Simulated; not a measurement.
# Simulated XPS, UPS and emission spectra of HgS, part 2 of 2

Wanted: projected DOS of HgS, weighted into photoemission and X-ray emission spectra, at several levels of theory.

DFT, PBE, plane-wave PAW, default files, scalar-relativistic (the session's first sound run).

So far. Step 3 (With spin–orbit coupling): At this level the gap is 1.39 eV on the path. Step 4 (With RPBE): At this level the gap is 1.49 eV on the path.

### Step 5. With LDA

This step: DFT, LDA, plane-wave PAW, default files, scalar-relativistic.

The run is repeated with LDA on the same cell, to see how much the levels hang on the functional.

input.yaml reads:

```yaml
crystal:
  lattice:
    - [4.145, 0.0, 0.0]
    - [-2.0725, 3.5896752987, 0.0]
    - [0.0, 0.0, 9.496]
  atoms:
    - { symbol: Hg, position: [0.2802, 0.2802, 0.0] }
    - { symbol: Hg, position: [0.0, 0.7198, 0.3333333333] }
    - { symbol: Hg, position: [0.7198, 0.0, 0.6666666667] }
    - { symbol: S, position: [0.5111, 0.5111, 0.5] }
    - { symbol: S, position: [0.0, 0.4889, 0.8333333333] }
    - { symbol: S, position: [0.4889, 0.0, 0.1666666667] }
kpoints:
  mp_grid: { grid: [6, 6, 4] }
  band_path:
    path:
      - [[0.0, 0.0, 0.0], [0.5, 0.0, 0.0], [0.333333, 0.333333, 0.0], [0.0, 0.0, 0.0], [0.0, 0.0, 0.5], [0.5, 0.0, 0.5], [0.333333, 0.333333, 0.5], [0.0, 0.0, 0.5]]
      - [[0.5, 0.0, 0.5], [0.5, 0.0, 0.0]]
      - [[0.333333, 0.333333, 0.5], [0.333333, 0.333333, 0.0]]
    npoints: 10
scf:
  occupations: { method: fermi_dirac, width: 0.02 }
  n_extra_bands: 16
hamiltonian:
  xc: lda
  pseudopotentials: { kind: paw }
output:
  forces: true
  stress: true
  dos:
    projected: true
    de: 0.05
    e_range: [-30, 12]
    nscf_kmesh: { grid: [12, 12, 6] }
  fatbands: true
```

The run is started by

```
$ dft run input.yaml --threads 2 --pin off --max-ram 4096MiB --backend cpu --events-out ev --progress --plain --runs-dir out
```

Elapsed: 61 s, on 2 threads of Arm Neoverse V2, shared host; peak memory 0.62 GiB; 2 min of CPU time.

Numbers from this step:

| Quantity | Value |
| --- | --- |
| free energy | -43176.8150 eV |
| Fermi energy | 9.305 eV |
| pressure | -1.758 GPa |
| gap on the k-mesh | 1.286 eV |
| share of occupied states in no projected shell | 0.0104 of the occupied states in the window |
| gap on the path | 1.286 eV |
| least direct gap on the path | 1.320 eV |
| valence top on path | 2.00e-4 eV |

The electronic bands at the labelled points (eV, zero at the valence-band maximum; v1 is the highest filled band, c1 the lowest empty one):

```tsv
point	v4	v3	v2	v1	c1	c2	c3	c4
Γ	-1.45	-0.35	-0.03	-0.03	1.29	3.16	3.16	4.73
halfway	-1.57	-1.16	-0.56	-0.28	2.23	2.99	3.63	3.74
M	-2.07	-1.13	-0.77	-0.69	1.59	2.84	2.88	3.21
halfway	-1.85	-1.26	-0.98	-0.98	1.87	2.69	3.37	4.11
K	-2.69	-1.37	-0.85	-0.85	2.27	2.62	2.62	5.41
halfway	-1.56	-1.23	-1.12	-0.27	2.65	2.83	3.46	4.33
Γ	-1.45	-0.35	-0.03	-0.03	1.29	3.16	3.16	4.73
halfway	-1.32	-0.20	-0.08	0.00	1.54	2.88	2.93	4.65
A	-1.33	-0.10	-0.04	-0.04	2.19	2.19	2.77	4.68
halfway	-1.55	-0.93	-0.70	-0.31	2.35	2.78	3.41	3.94
L	-1.88	-1.79	-0.77	-0.72	1.89	2.58	2.94	3.89
halfway	-2.23	-1.98	-1.14	-0.55	2.30	2.60	3.53	3.83
H	-2.08	-2.02	-2.02	-0.64	2.60	3.26	3.26	4.73
halfway	-1.54	-1.01	-0.83	-0.53	2.50	2.70	3.51	4.47
A	-1.33	-0.10	-0.04	-0.04	2.19	2.19	2.77	4.68
jump to L	-1.88	-1.79	-0.77	-0.72	1.89	2.58	2.94	3.89
halfway	-1.95	-1.53	-0.86	-0.62	1.99	2.23	3.15	3.53
M	-2.07	-1.13	-0.77	-0.69	1.59	2.84	2.88	3.21
jump to H	-2.08	-2.02	-2.02	-0.64	2.60	3.26	3.26	4.73
halfway	-2.31	-1.65	-1.50	-0.59	2.48	2.64	3.12	5.00
K	-2.69	-1.37	-0.85	-0.85	2.27	2.62	2.62	5.41
```

Of the projections kept (Hg s, Hg d, S s, S p, not projected), the largest for each band there; the rest of the weight can lie on other orbitals:

```tsv
point	v4	v3	v2	v1	c1	c2	c3	c4
Γ	S p 0.95	S p 0.93	S p 0.88	S p 0.88	S p 0.51	not projected 0.50	not projected 0.50	not projected 0.55
M	S p 0.93	S p 0.85	S p 0.84	S p 0.84	S p 0.36	not projected 0.35	S p 0.40	not projected 0.89
K	S p 0.82	S p 0.89	S p 0.84	S p 0.84	Hg s 0.35	S p 0.37	S p 0.37	not projected 0.71
Γ	S p 0.95	S p 0.93	S p 0.88	S p 0.88	S p 0.51	not projected 0.50	not projected 0.50	not projected 0.55
A	S p 0.88	S p 0.91	S p 0.86	S p 0.86	S p 0.44	S p 0.44	not projected 1.00	Hg s 0.44
L	S p 0.71	S p 0.84	S p 0.77	S p 0.84	S p 0.40	S p 0.53	not projected 0.92	not projected 0.41
```

The DOS has structure finer than the step of the table below, so its rows give means over 1 eV, whole bins alone (the curve runs from -14.8 to 9.79 eV). Peaks (eV: height): total -12.0: 8.28, -6.5: 19.7, -5.9: 37.9, -4.2: 8.48; Hg 5d -6.5: 17.6, -5.9: 37.2; S 3p -4.2: 3.07, -1.9: 4.70, -1.2: 4.64, -0.6: 6.32; S 3s -12.7: 5.53, -12.4: 4.42, -12.0: 7.81; Hg 6s -4.2: 3.09, -3.8: 1.70, 2.8: 1.45, 3.3: 1.73.

* holds the states left over by the projection beside any projected weight of its own. Table of DOS by E, zero at the valence-band maximum; means over each step; values in states/eV/cell:

```tsv
E (eV)	total	Hg 5d	S 3p	S 3s	Hg 6s	Hg 6p*
-14	0	0	0	0	0	0
-13	2.93	0.346	0.0407	2.15	0.393	0.00171
-12	3.07	0.183	0.0307	2.71	0.115	0.00878
-11	0	0	0	0	0	0
-10	0	0	0	0	0	0
-9	0	0	0	0	0	0
-8	1.68	1.15	0.394	0.0316	0.0918	0.0117
-7	9.12	7.52	1.19	0.225	0.149	0.0366
-6	19.0	18.2	0.501	0.195	0.0983	0.0325
-5	0.592	0.281	0.136	0.0305	0.142	0.00283
-4	5.08	1.04	2.04	0.193	1.76	0.0492
-3	2.40	0.182	1.77	0.0875	0.276	0.0843
-2	4.13	0.271	3.47	0.0549	0.168	0.164
-1	4.82	0.400	4.03	0.0381	0.166	0.189
0	1.20	0.112	1.02	0.00309	0.0360	0.0291
1	0.0233	0.00246	0.0108	0.00308	0.00641	5.7e-4
2	2.08	0.0962	0.825	0.106	0.697	0.353
3	3.52	0.109	1.25	0.103	1.12	0.940
4	2.26	0.0329	0.400	0.0178	0.329	1.48
5	2.92	0.0122	0.162	0.00697	0.0952	2.65
6	3.39	0.0186	0.178	0.00774	0.120	3.07
7	3.81	0.0230	0.189	0.00748	0.131	3.46
8	2.34	0.00419	0.0353	0.00145	0.0122	2.29
9	3.13	0.00386	0.0422	0.00156	0.0104	3.07
```

The two runs compared:

```tsv
quantity	this run	base run	difference
gap on the path (eV)	1.2859	1.4138	-0.128
least direct gap on the path (eV)	1.3201	1.448	-0.128
gap on the k-mesh (eV)	1.2862	1.4140	-0.128
```

One result that differs is the gap on the path, 1.29 eV against 1.41 eV.

At this level the gap is 1.29 eV on the path.

### Step 6. Norm-conserving files

This step: DFT, PBE, plane waves, norm-conserving files, scalar-relativistic.

Norm-conserving files need a higher cutoff and test the potentials from another side.

Edit input.yaml of step 5 so:

```diff
@@ -24,4 +24,4 @@
 hamiltonian:
-  xc: lda
-  pseudopotentials: { kind: paw }
+  xc: pbe
+  pseudopotentials: { kind: nc }
 output:
```

It took 3.8 min on 2 threads; peak memory 1.4 GiB.

This step gave:

| Property | Result |
| --- | --- |
| free energy | -14491.2621 eV |
| Fermi energy | 9.673 eV |
| pressure | 4.235 GPa |
| gap on the k-mesh | 1.409 eV |
| share of occupied states in no projected shell | 0.0092 of the occupied states in the window |
| gap on the path | 1.409 eV |
| least direct gap on the path | 1.443 eV |

The electronic bands at the labelled points (eV, zero at the valence-band maximum; v1 is the highest filled band, c1 the lowest empty one):

```tsv
point	v4	v3	v2	v1	c1	c2	c3	c4
Γ	-1.41	-0.35	-0.03	-0.03	1.41	3.35	3.35	4.89
halfway	-1.55	-1.12	-0.55	-0.26	2.39	3.12	3.78	3.95
M	-2.04	-1.11	-0.75	-0.67	1.77	3.01	3.02	3.42
halfway	-1.81	-1.23	-0.95	-0.94	2.04	2.84	3.51	4.29
K	-2.63	-1.34	-0.82	-0.82	2.45	2.77	2.77	5.58
halfway	-1.54	-1.19	-1.07	-0.26	2.80	2.96	3.60	4.52
Γ	-1.41	-0.35	-0.03	-0.03	1.41	3.35	3.35	4.89
halfway	-1.28	-0.20	-0.08	0.00	1.67	3.03	3.16	4.79
A	-1.32	-0.11	-0.04	-0.04	2.33	2.33	3.01	4.81
halfway	-1.52	-0.91	-0.69	-0.29	2.51	2.93	3.56	4.15
L	-1.81	-1.76	-0.74	-0.69	2.04	2.70	3.16	4.06
halfway	-2.17	-1.92	-1.11	-0.52	2.46	2.73	3.68	4.02
H	-2.04	-1.97	-1.97	-0.59	2.73	3.39	3.39	4.93
halfway	-1.51	-1.00	-0.81	-0.50	2.65	2.85	3.64	4.66
A	-1.32	-0.11	-0.04	-0.04	2.33	2.33	3.01	4.81
jump to L	-1.81	-1.76	-0.74	-0.69	2.04	2.70	3.16	4.06
halfway	-1.91	-1.48	-0.84	-0.60	2.13	2.40	3.35	3.69
M	-2.04	-1.11	-0.75	-0.67	1.77	3.01	3.02	3.42
jump to H	-2.04	-1.97	-1.97	-0.59	2.73	3.39	3.39	4.93
halfway	-2.26	-1.60	-1.46	-0.56	2.63	2.80	3.26	5.20
K	-2.63	-1.34	-0.82	-0.82	2.45	2.77	2.77	5.58
```

Of the projections kept (Hg s, Hg d, S s, S p, not projected), the largest for each band there; the rest of the weight can lie on other orbitals:

```tsv
point	v4	v3	v2	v1	c1	c2	c3	c4
Γ	Hg s 0.39	S p 0.93	S p 0.88	S p 0.88	S p 0.48	not projected 0.47	not projected 0.47	not projected 0.58
M	S p 0.94	S p 0.86	S p 0.84	S p 0.84	S p 0.37	S p 0.39	Hg s 0.33	not projected 0.91
K	S p 0.83	S p 0.89	S p 0.84	S p 0.84	Hg s 0.36	S p 0.37	S p 0.37	not projected 0.73
Γ	Hg s 0.39	S p 0.93	S p 0.88	S p 0.88	S p 0.48	not projected 0.47	not projected 0.47	not projected 0.58
A	S p 0.88	S p 0.91	S p 0.86	S p 0.86	S p 0.43	S p 0.43	not projected 1.00	Hg s 0.45
L	S p 0.71	S p 0.85	S p 0.78	S p 0.84	S p 0.39	S p 0.52	not projected 0.92	not projected 0.39
```

The DOS has structure finer than the step of the table below, so its rows give means over 1 eV, whole bins alone (the curve runs from -14.8 to 10.1 eV). Peaks (eV: height): total -12.0: 8.84, -6.4: 19.7, -5.8: 47.7, -4.1: 9.33; Hg 5d -6.4: 17.7, -5.8: 47.0; S 3p -4.1: 3.46, -1.8: 5.09, -1.1: 4.88, -0.5: 6.21; S 3s -12.7: 5.98, -12.0: 8.35; Hg 6s -4.1: 3.36, -3.6: 1.70, 2.5: 1.57, 3.5: 1.85.

* holds the states left over by the projection beside any projected weight of its own. DOS against E, zero at the valence-band maximum; means over each step; values in states/eV/cell:

```tsv
E (eV)	total	Hg 5d	S 3p	S 3s	Hg 6s	Hg 6p*
-14	0	0	0	0	0	0
-13	3.02	0.352	0.0396	2.23	0.389	0.00120
-12	2.98	0.170	0.0281	2.66	0.106	0.00484
-11	0	0	0	0	0	0
-10	0	0	0	0	0	0
-9	0	0	0	0	0	0
-8	1.44	0.998	0.338	0.0219	0.0760	0.00929
-7	8.38	6.84	1.15	0.219	0.137	0.0316
-6	19.9	19.0	0.564	0.194	0.0965	0.0309
-5	0.438	0.286	0.0612	0.0360	0.0526	0.00175
-4	5.10	1.04	2.09	0.169	1.75	0.0414
-3	2.43	0.190	1.76	0.0947	0.316	0.0675
-2	4.16	0.268	3.53	0.0527	0.174	0.140
-1	4.84	0.399	4.07	0.0370	0.165	0.166
0	1.34	0.126	1.14	0.00346	0.0454	0.0309
1	0.00579	6.2e-4	0.00260	8.0e-4	0.00165	1.2e-4
2	1.48	0.0720	0.585	0.0841	0.518	0.225
3	3.38	0.111	1.24	0.118	1.17	0.735
4	2.79	0.0471	0.577	0.0300	0.525	1.61
5	2.42	0.0104	0.141	0.00559	0.0889	2.17
6	3.59	0.0172	0.170	0.00798	0.122	3.27
7	4.14	0.0228	0.180	0.00820	0.135	3.79
8	2.05	0.00447	0.0362	0.00143	0.0184	1.99
9	3.07	0.00332	0.0365	0.00145	0.00957	3.02
```

The two runs compared:

```tsv
quantity	this run	base run	difference
gap on the path (eV)	1.4085	1.4138	-0.00530
least direct gap on the path (eV)	1.4427	1.448	-0.00530
gap on the k-mesh (eV)	1.4087	1.4140	-0.00529
```

The gap on the path, least direct gap on the path and gap on the k-mesh move by 0.01 eV at most against the base run, so this change doesn't matter for them.

### Step 7. Another try

In this try the input is made faulty on purpose, to show what that does.

This step: DFT, PBE, plane-wave PAW, default files, scalar-relativistic; changed: hamiltonian.hubbard = {"sites": [{"species": "Hg", "l": "f", "u_eff": 30.0}]}, scf.max_iter = 75.

Edit input.yaml of step 6 so:

```diff
@@ -14,8 +14,2 @@
   mp_grid: { grid: [6, 6, 4] }
-  band_path:
-    path:
-      - [[0.0, 0.0, 0.0], [0.5, 0.0, 0.0], [0.333333, 0.333333, 0.0], [0.0, 0.0, 0.0], [0.0, 0.0, 0.5], [0.5, 0.0, 0.5], [0.333333, 0.333333, 0.5], [0.0, 0.0, 0.5]]
-      - [[0.5, 0.0, 0.5], [0.5, 0.0, 0.0]]
-      - [[0.333333, 0.333333, 0.5], [0.333333, 0.333333, 0.0]]
-    npoints: 10
 scf:
@@ -23,5 +17,7 @@
   n_extra_bands: 16
+  max_iter: 75
 hamiltonian:
   xc: pbe
-  pseudopotentials: { kind: nc }
+  pseudopotentials: { kind: paw }
+  hubbard: { sites: [{ species: Hg, l: f, u_eff: 30.0 }] }
 output:
@@ -34,2 +30 @@
     nscf_kmesh: { grid: [12, 12, 6] }
-  fatbands: true
```

Run time: 0.08 s. Hardware: 2 threads; peak memory 0.076 GiB.

The input was rejected at the start.

The program's message: “Error: inconsistent input (hamiltonian.hubbard.sites[].l, hamiltonian.hubbard.sites[].shell): hamiltonian.hubbard: the Hg pseudopotential carries no l=3 pseudo-atomic shell — pick an l its table provi …”

The change that led to it: hamiltonian.hubbard.

### Step 8. Results

| Quantity | Value |
| --- | --- |
| least gap on the mesh and the path | 1.41 eV |
| strongest listed peak within 13 eV of the zero, at 1486.7 eV | 6.0 eV binding, mostly Hg 5d |
| Hg 5d centre of the filled part | -6.15 eV (9.9 states an atom) |
| PBE (62 s on 2 threads) | gap 1.41 eV, highest Al Kα peak within 13 eV at 6.0 eV (Hg 5d) |
| spin–orbit (7.4 min on 2 threads) | gap 1.39 eV, highest Al Kα peak within 13 eV at 7.2 eV (Hg 5d) |
| RPBE (62 s on 2 threads) | gap 1.49 eV, highest Al Kα peak within 13 eV at 6.0 eV (Hg 5d) |
| LDA (61 s on 2 threads) | gap 1.29 eV, highest Al Kα peak within 13 eV at 6.0 eV (Hg 5d) |
| norm-conserving files (3.8 min on 2 threads) | gap 1.41 eV, highest Al Kα peak within 13 eV at 6.0 eV (Hg 5d) |

What this shows: HgS is an insulator or semiconductor at the base level (gap 1.41 eV), and its valence spectrum changes with photon energy as the shells' cross sections do. At 1486.7 eV the valence spectrum has its highest listed peak within 13 eV at 6.0 eV (Hg 5d). The shell named is the one with most of the intensity, cross sections included, not always the one with most states there. With spin-orbit coupling on, the gap on the path stays within 0.02 eV. With RPBE, the gap on the path moves from 1.41 to 1.49 eV. With LDA, the gap on the path moves from 1.41 to 1.29 eV. With potentials nc, the gap on the path stays within 0.02 eV. At 40.8 eV the area is led by Hg 5d (97 %), at 9251.7 eV by Hg 5d (86 %). These are Kohn–Sham levels; self-energy shifts and satellites are missing. Semilocal functionals underbind filled localised shells, so the Hg 5d peak should lie deeper in a measurement, and spin–orbit coupling splits d and f lines of heavy atoms. Each run has its own recipe for the spectra (widths, photon energies, in some runs the light), so peak heights and places can differ between runs for that reason too. Semilocal Kohn–Sham gaps are too small as a rule.

[Logs are printed without paths, hosts, clocks, repeated set-up lines and the standing remarks that a program may print on its own settings, such as how far it seeks lower states.]

[Hosts, paths, dates, database ids (printed as entryN), source tags and the programs' standing remarks are cut or masked in the printed files.]

[Maps of the electrostatic potential energy from the program leave out the sawtooth potential of an applied field or a dipole correction, so their vacuum need not be flat; work functions include it.]

[Peak lists hold at most the 14 tallest peaks of each spectrum; further lines can be left out.]
